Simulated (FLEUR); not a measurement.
# CeAs: which magnetic order is lowest, part 2 of 3

Does CeAs prefer parallel or opposed moments?

FLEUR MaX-R8.1; PBE with U = 6.7 eV, J = 0.7 eV on Ce f; all-electron FLAPW, Dirac cores, scalar-relativistic bands.

So far, largest spin moment in the muffin-tin sphere (μB): step 2 (order 1, typed as ferro +) 1.00.

## Step 3: Order 2, typed as antiferro q=(0,1/2,1/2) +-

An opposed order shows whether neighbours prefer unlike signs.

This order needs a doubled cell of 4 atoms. The mesh is halved along the doubled vector, so that both cells sample the same points. The k list default-1 (kpts.xml, not shown) is a Γ-centred 6×3×6 mesh.

Input file inp.xml:

```
<?xml version="1.0" encoding="UTF-8" standalone="no"?>
<fleurInput fleurInputVersion="0.39">
   <comment>
      CeAs
   </comment>
   <calculationSetup>
      <cutoffs Kmax="3.6" Gmax="10.8" GmaxXC="10.8" numbands="0"/>
      <scfLoop itmax="130" minDistance="0.0001" maxIterBroyd="15" imix="Anderson" alpha="0.05" precondParam="0.0" spinf="2.0" sdNocoIR="T"/>
      <coreElectrons ctail="T" frcor="F" kcrel="0" coretail_lmax="0"/>
      <xcFunctional name="pbe" relativisticCorrections="F"/>
      <magnetism jspins="2"/>
      <soc l_soc="F" theta="0.0" phi="0.0" spav="F"/>
      <expertModes spex="0" secvar="F"/>
      <geometryOptimization l_f="F" forcealpha="1.0" forcemix="BFGS" epsdisp="0.00001" epsforce="0.00001"/>
      <ldaU l_linMix="F" mixParam="0.05" spinf="1.0"/>
   </calculationSetup>
   <cell>
      <bzIntegration valenceElectrons="54.0" mode="hist" fermiSmearingEnergy="0.00183747">
         <kPointListSelection listName="default-1"/>
         <xi:include xmlns:xi="http://www.w3.org/2001/XInclude" href="kpts.xml"> </xi:include>
      </bzIntegration>
      <xi:include xmlns:xi="http://www.w3.org/2001/XInclude" href="sym.xml"> </xi:include>
      <bulkLattice scale="1.0">
         <bravaisMatrix>
            <row-1>    0.0000000000000000     5.7258701575379991     5.7258701575379991</row-1>
            <row-2>   11.4517403150759982     0.0000000000000000    11.4517403150759982</row-2>
            <row-3>   11.4517403150759982     5.7258701575379991     5.7258701575379991</row-3>
         </bravaisMatrix>
      </bulkLattice>
   </cell>
   <atomSpecies>
      <species name="Cerium (Ce1.001" element="Ce" atomicNumber="58">
         <mtSphere radius="2.79" gridPoints="923" logIncrement="0.014"/>
         <atomicCutoffs lmax="10" lnonsphr="8"/>
         <electronConfig flipSpins="F">
            <coreConfig>(1s1/2) (2s1/2) (2p1/2) (2p3/2) (3s1/2) (3p1/2) (3p3/2) (4s1/2) (3d3/2) (3d5/2) (4p1/2) (4p3/2) (4d3/2) (4d5/2)</coreConfig>
            <valenceConfig>(5s1/2) (5p1/2) (5p3/2) (6s1/2) (5d3/2) (5d5/2) (4f5/2) (4f7/2)</valenceConfig>
            <stateOccupation state="(5d3/2)" spinUp="0.2" spinDown="0.2"/>
            <stateOccupation state="(5d5/2)" spinUp="0.3005" spinDown="0.2995"/>
            <stateOccupation state="(4f5/2)" spinUp="0.4285714285714" spinDown="0.0"/>
            <stateOccupation state="(4f7/2)" spinUp="0.5714285714286" spinDown="0.0"/>
         </electronConfig>
         <energyParameters s="6" p="6" d="5" f="4"/>
         <ldaU l="3" U="6.7" J="0.7" l_amf="F"/>
         <lo type="SCLO" l="0" n="5" eDeriv="0"/>
         <lo type="SCLO" l="1" n="5" eDeriv="0"/>
      </species>
      <species name="Cerium (Ce-1.001" element="Ce" atomicNumber="58">
         <mtSphere radius="2.79" gridPoints="923" logIncrement="0.014"/>
         <atomicCutoffs lmax="10" lnonsphr="8"/>
         <electronConfig flipSpins="F">
            <coreConfig>(1s1/2) (2s1/2) (2p1/2) (2p3/2) (3s1/2) (3p1/2) (3p3/2) (4s1/2) (3d3/2) (3d5/2) (4p1/2) (4p3/2) (4d3/2) (4d5/2)</coreConfig>
            <valenceConfig>(5s1/2) (5p1/2) (5p3/2) (6s1/2) (5d3/2) (5d5/2) (4f5/2) (4f7/2)</valenceConfig>
            <stateOccupation state="(5d3/2)" spinUp="0.2" spinDown="0.2"/>
            <stateOccupation state="(5d5/2)" spinUp="0.2995" spinDown="0.3005"/>
            <stateOccupation state="(4f5/2)" spinUp="0.0" spinDown="0.4285714285714"/>
            <stateOccupation state="(4f7/2)" spinUp="0.0" spinDown="0.5714285714286"/>
         </electronConfig>
         <energyParameters s="6" p="6" d="5" f="4"/>
         <ldaU l="3" U="6.7" J="0.7" l_amf="F"/>
         <lo type="SCLO" l="0" n="5" eDeriv="0"/>
         <lo type="SCLO" l="1" n="5" eDeriv="0"/>
      </species>
      <species name="Arsenic (As)" element="As" atomicNumber="33">
         <mtSphere radius="2.79" gridPoints="923" logIncrement="0.014"/>
         <atomicCutoffs lmax="10" lnonsphr="8"/>
         <electronConfig flipSpins="F">
            <coreConfig>(1s1/2) (2s1/2) (2p1/2) (2p3/2) (3s1/2) (3p1/2) (3p3/2)</coreConfig>
            <valenceConfig>(4s1/2) (3d3/2) (3d5/2) (4p1/2) (4p3/2)</valenceConfig>
            <stateOccupation state="(4p1/2)" spinUp="0.500000" spinDown="0.500000"/>
            <stateOccupation state="(4p3/2)" spinUp="1.000000" spinDown="1.000000"/>
         </electronConfig>
         <energyParameters s="4" p="4" d="3" f="4"/>
      </species>
   </atomSpecies>
   <atomGroups>
      <atomGroup species="Cerium (Ce1.001">
         <relPos label="                   1">.0000000000 .0000000000 .0000000000</relPos>
         <force calculate="T" relaxXYZ="TTT"/>
      </atomGroup>
      <atomGroup species="Cerium (Ce-1.001">
         <relPos label="                   2">.0000000000 1.000/2.000 .0000000000</relPos>
         <force calculate="T" relaxXYZ="TTT"/>
      </atomGroup>
      <atomGroup species="Arsenic (As)">
         <relPos label="                   3">1.000/2.000 .0000000000 1.000/2.000</relPos>
         <force calculate="T" relaxXYZ="TTT"/>
      </atomGroup>
      <atomGroup species="Arsenic (As)">
         <relPos label="                   4">1.000/2.000 1.000/2.000 1.000/2.000</relPos>
         <force calculate="T" relaxXYZ="TTT"/>
      </atomGroup>
   </atomGroups>
   <output dos="F" band="F" slice="F">
      <bandDOS minEnergy="-.5*Htr" maxEnergy="0.5*Htr" sigma="0.015" storeEVData="T"/>
      <plotting iplot="0" polar="F">
         <plot TwoD="T" vec1="  1.0  0.0  0.0" vec2="  0.0  1.0  0.0" vec3="  0.0  0.0  1.0" zero="  0.0  0.0  0.0" file="plot"/>
      </plotting>
      <moessbauerParams electricFieldGradient="F" isomerShift="F" coreHyperfine="F" valenceHyperfine="F"/>
   </output>
</fleurInput>
```

Input file crystal.txt:

```
CeAs
&input film=F cartesian=F /
0.00000000000  3.03000000000  3.03000000000
6.06000000000  0.00000000000  6.06000000000
6.06000000000  3.03000000000  3.03000000000
1.8897261246
1.0 1.0 1.0

4
58 0.00000000000  0.00000000000  0.00000000000 : 1.001
58 0.00000000000  0.50000000000  0.00000000000 : -1.001
33 0.50000000000  0.00000000000  0.50000000000
33 0.50000000000  0.50000000000  0.50000000000

&kpt div1=6 div2=3 div3=6 gamma=T /
```

On the command line:

```
$ OMP_NUM_THREADS=1 inpgen -f crystal.txt > inpgen.log  # inp.xml is then edited as shown
$ OMP_NUM_THREADS=1 mpirun -n 4 fleur_MPI > fleur.log
```

What it wrote:

```text
[banner, memory and clock lines left out]
Welcome to FLEUR        (www.flapw.de)
      MaX-Release 8.1          (www.max-centre.eu)

 ========== k-point set info ==========
 Selected k-point list: default-1
 k-point list type: mesh
 0 x 0 x 0
 Number of k points: 36

 ------------Calculation Setup---------------------------
 Number of PE/node        :            4
 Number of OMP-threads    :            1
 k-points in parallel     :            4
 pe's per k-point         :            1
 No of k-point loops      :            9
 Eigenvalue solver        :       lapack
 Number of basis functions:          633
 Approximate size of matrices (H+S) per k-point:         0.006 GB
 Iteration:     1   Distance:      17.46192505 me/bohr^3
 Iteration:     2   Distance:      16.54342971 me/bohr^3
 Iteration:     3   Distance:       5.17231925 me/bohr^3
 Iteration:     4   Distance:       1.58965656 me/bohr^3
 Iteration:     5   Distance:       1.31605788 me/bohr^3
 Iteration:     6   Distance:       0.13562645 me/bohr^3
 Iteration:     7   Distance:       0.14434454 me/bohr^3
 Iteration:     8   Distance:       0.04736116 me/bohr^3
 Iteration:     9   Distance:       0.02675082 me/bohr^3
 Iteration:    10   Distance:       0.01367619 me/bohr^3
 Iteration:    11   Distance:       0.00266591 me/bohr^3
 Iteration:    12   Distance:       0.00199501 me/bohr^3
 Iteration:    13   Distance:       0.00031965 me/bohr^3
 Iteration:    14   Distance:       0.00025503 me/bohr^3
 Iteration:    15   Distance:       0.00004972 me/bohr^3

 ********************************************************************
 Run finished successfully
 Stop message:
   all done
 ********************************************************************

--- out.xml (last complete iteration) ---
<iteration numberForCurrentRun="   15" overallNumber="   15">
         [... left out ...]
         <bandgap value="0.0823218044" units="eV"/>
         <sumValenceSingleParticleEnergies value="-23.4890661094" units="Htr"/>
         <FermiEnergy value="0.3091208939" units="Htr"/>
         <valenceDensity>
            <mtCharges spin="1">
               <mtCharge atomType="1" total="5.3098926" s="1.0304513" p="2.8785854" d="0.3721428" f="1.0260881"/>
               <mtCharge atomType="2" total="4.3021092" s="1.0287412" p="2.8735986" d="0.3564435" f="0.0406123"/>
               <mtCharge atomType="3" total="7.3478921" s="0.8340837" p="1.4932178" d="5.0098159" f="0.0075175"/>
               <mtCharge atomType="4" total="7.3401477" s="0.8335901" p="1.4858938" d="5.0098188" f="0.0075446"/>
            </mtCharges>
            <mtCharges spin="2">
               <mtCharge atomType="1" total="4.3021092" s="1.0287412" p="2.8735986" d="0.3564435" f="0.0406123"/>
               <mtCharge atomType="2" total="5.3098926" s="1.0304513" p="2.8785854" d="0.3721428" f="1.0260881"/>
               <mtCharge atomType="3" total="7.3401477" s="0.8335901" p="1.4858938" d="5.0098188" f="0.0075446"/>
               <mtCharge atomType="4" total="7.3478921" s="0.8340837" p="1.4932178" d="5.0098159" f="0.0075175"/>
            </mtCharges>
            <spinDependentCharge spin="1" total="27.0000000" interstitial="2.6999584" mtSpheres="24.3000416"/>
            <spinDependentCharge spin="2" total="27.0000000" interstitial="2.6999584" mtSpheres="24.3000416"/>
            <totalCharge value="54.0000000001"/>
         </valenceDensity>
         [... left out ...]
         <magneticMomentsInMTSpheres units="muBohr">
            <globalMagMoment atomType="1" vec="0.00000   0.00000   1.00779"/>
            <localMagMoment atomType="1" vec="0.00000   0.00000   1.00779"/>
            <globalMagMoment atomType="2" vec="0.00000   0.00000  -1.00779"/>
            <localMagMoment atomType="2" vec="0.00000   0.00000  -1.00779"/>
            <globalMagMoment atomType="3" vec="0.00000   0.00000   0.00774"/>
            <localMagMoment atomType="3" vec="0.00000   0.00000   0.00774"/>
            <globalMagMoment atomType="4" vec="0.00000   0.00000  -0.00774"/>
            <localMagMoment atomType="4" vec="0.00000   0.00000  -0.00774"/>
         </magneticMomentsInMTSpheres>
         [... left out ...]
         <totalEnergy value="   -22253.0873043105" units="Htr">
            <sumOfEigenvalues value="   -13542.9328773334">
               <coreElectrons value="-13519.4438112240"/>
               <valenceElectrons value="-23.4890661094"/>
            </sumOfEigenvalues>
            <densityCoulombPotentialIntegral value="-36422.5880527523"/>
            <densityEffectivePotentialIntegral value="-37190.4300354657"/>
            <chargeDenXCDenIntegral value="-588.5228936201"/>
            <FockExchangeEnergyValence value="0.0000000000"/>
            <FockExchangeEnergyCore value="0.0000000000"/>
         [... left out ...]
            <dftUCorrection value="-0.2117648307"/>
            <tkbTimesEntropy value="0.0001294606"/>
            <freeEnergy value="-22253.0874337711"/>
            <extrapolationTo0K value="-22253.0873690408"/>
         </totalEnergy>
         [... left out ...]
         <ldaUDensityMatrixConvergence>
            <distance spin="1" distance="0.000001"/>
            <distance spin="2" distance="0.000001"/>
         </ldaUDensityMatrixConvergence>
         <densityConvergence units="me/bohr^3">
            <chargeDensity spin="1" distance="0.0000321667"/>
            <chargeDensity spin="2" distance="0.0000321667"/>
            <overallChargeDensity distance="0.0000408198"/>
            <spinDensity distance="0.0000497246"/>
         </densityConvergence>
      </iteration>
```

It took 81 s on 4 MPI ranks of Arm Neoverse V1, shared host; peak memory 0.49 GiB; 5.4 min of CPU time.

Spin moment in the muffin-tin sphere by atom:

```tsv
atom	spin moment in the muffin-tin sphere (μB)
Ce1	1.01
Ce2	-1.01
As3	0.01
As4	-0.01
```

Numbers from this step:

```
free energy                                                       : -605537.3573 eV
program's band gap on this mesh (in a metal only a level spacing) : 0.08232 eV
magnetization                                                     : 0 μB
final state                                                       : antiferromagnetic
```

It lies 0.429 meV a seeded atom under the first start, and its largest moment is 1.01 μB against 1.00 μB.

## Step 4: Order 3, typed as antiferro q=(0,0,1/2) +-

Reversing part of the moments tests the sign of the couplings between them.

The cell is doubled to 4 atoms to hold this order. The mesh is halved along the doubled vector, so that both cells sample the same points. The k list default-1 (kpts.xml, not shown) is a Γ-centred 6×6×3 mesh.

Changes to inp.xml since step 3:

```diff
@@ -25,4 +25,4 @@
             <row-1>    0.0000000000000000     5.7258701575379991     5.7258701575379991</row-1>
-            <row-2>   11.4517403150759982     0.0000000000000000    11.4517403150759982</row-2>
-            <row-3>   11.4517403150759982     5.7258701575379991     5.7258701575379991</row-3>
+            <row-2>    5.7258701575379991     0.0000000000000000     5.7258701575379991</row-2>
+            <row-3>   11.4517403150759982    11.4517403150759982     0.0000000000000000</row-3>
          </bravaisMatrix>
@@ -81,3 +81,3 @@
       <atomGroup species="Cerium (Ce-1.001">
-         <relPos label="                   2">.0000000000 1.000/2.000 .0000000000</relPos>
+         <relPos label="                   2">.0000000000 .0000000000 1.000/2.000</relPos>
          <force calculate="T" relaxXYZ="TTT"/>
@@ -85,7 +85,4 @@
       <atomGroup species="Arsenic (As)">
-         <relPos label="                   3">1.000/2.000 .0000000000 1.000/2.000</relPos>
-         <force calculate="T" relaxXYZ="TTT"/>
-      </atomGroup>
-      <atomGroup species="Arsenic (As)">
-         <relPos label="                   4">1.000/2.000 1.000/2.000 1.000/2.000</relPos>
+         <relPos label="                   3">1.000/2.000 1.000/2.000 1.000/4.000</relPos>
+         <relPos label="                   4">1.000/2.000 1.000/2.000 -1.000/4.000</relPos>
          <force calculate="T" relaxXYZ="TTT"/>
```

Input file crystal.txt:

```
CeAs
&input film=F cartesian=F /
0.00000000000  3.03000000000  3.03000000000
3.03000000000  0.00000000000  3.03000000000
6.06000000000  6.06000000000  0.00000000000
1.8897261246
1.0 1.0 1.0

4
58 0.00000000000  0.00000000000  0.00000000000 : 1.001
58 0.00000000000  0.00000000000  0.50000000000 : -1.001
33 0.50000000000  0.50000000000  0.25000000000
33 0.50000000000  0.50000000000  0.75000000000

&kpt div1=6 div2=6 div3=3 gamma=T /
```

What it wrote:

```text
[banner, memory and clock lines left out]
Welcome to FLEUR        (www.flapw.de)
      MaX-Release 8.1          (www.max-centre.eu)

 ========== k-point set info ==========
 Selected k-point list: default-1
 k-point list type: mesh
 0 x 0 x 0
 Number of k points: 36

 [... set-up left out ...]
 Iteration:     1   Distance:      17.46200642 me/bohr^3
 Iteration:     2   Distance:      16.54347436 me/bohr^3
 Iteration:     3   Distance:       5.16712947 me/bohr^3
 Iteration:     4   Distance:       1.57585571 me/bohr^3
 Iteration:     5   Distance:       1.31602365 me/bohr^3
[...]
[... left out ...]
            <freeEnergy value="-22253.0874260386"/>
            <extrapolationTo0K value="-22253.0873609670"/>
         </totalEnergy>
         [... left out ...]
         <ldaUDensityMatrixConvergence>
            <distance spin="1" distance="0.000002"/>
            <distance spin="2" distance="0.000002"/>
         </ldaUDensityMatrixConvergence>
         <densityConvergence units="me/bohr^3">
            <chargeDensity spin="1" distance="0.0000572233"/>
            <chargeDensity spin="2" distance="0.0000567905"/>
            <overallChargeDensity distance="0.0000939800"/>
            <spinDensity distance="0.0000645530"/>
         </densityConvergence>
      </iteration>
```

The job ended after 1.7 min (4 MPI ranks; peak memory 0.52 GiB; 6.8 min of CPU time).

Spin moment in the muffin-tin sphere by atom:

```tsv
atom	spin moment in the muffin-tin sphere (μB)
Ce1	1.01
Ce2	-1.01
As3	0.00
As4	0.00
```

This step gave:

- free energy: -605537.3571 eV
- program's band gap on this mesh (in a metal only a level spacing): 0.08188 eV
- magnetization: 0 μB
- final state: antiferromagnetic

It lies 0.324 meV a seeded atom under the first start, and its largest moment is 1.01 μB against 1.00 μB.

[end of part 2 of 3]

[Logs and program files are shortened in this print: banners, set-up blocks, solver, clock and traceback lines can be left out without a mark of their own.]

[Logs are printed without paths, hosts, clocks, repeated set-up lines and the standing remarks that a program may print on its own settings, such as how far it seeks lower states.]

[Hosts, paths, dates, database ids (printed as entryN), source tags and the programs' standing remarks are cut or masked in the printed files.]

[Where a cell is said to come from a database of computed structures, the database is the Materials Project.]
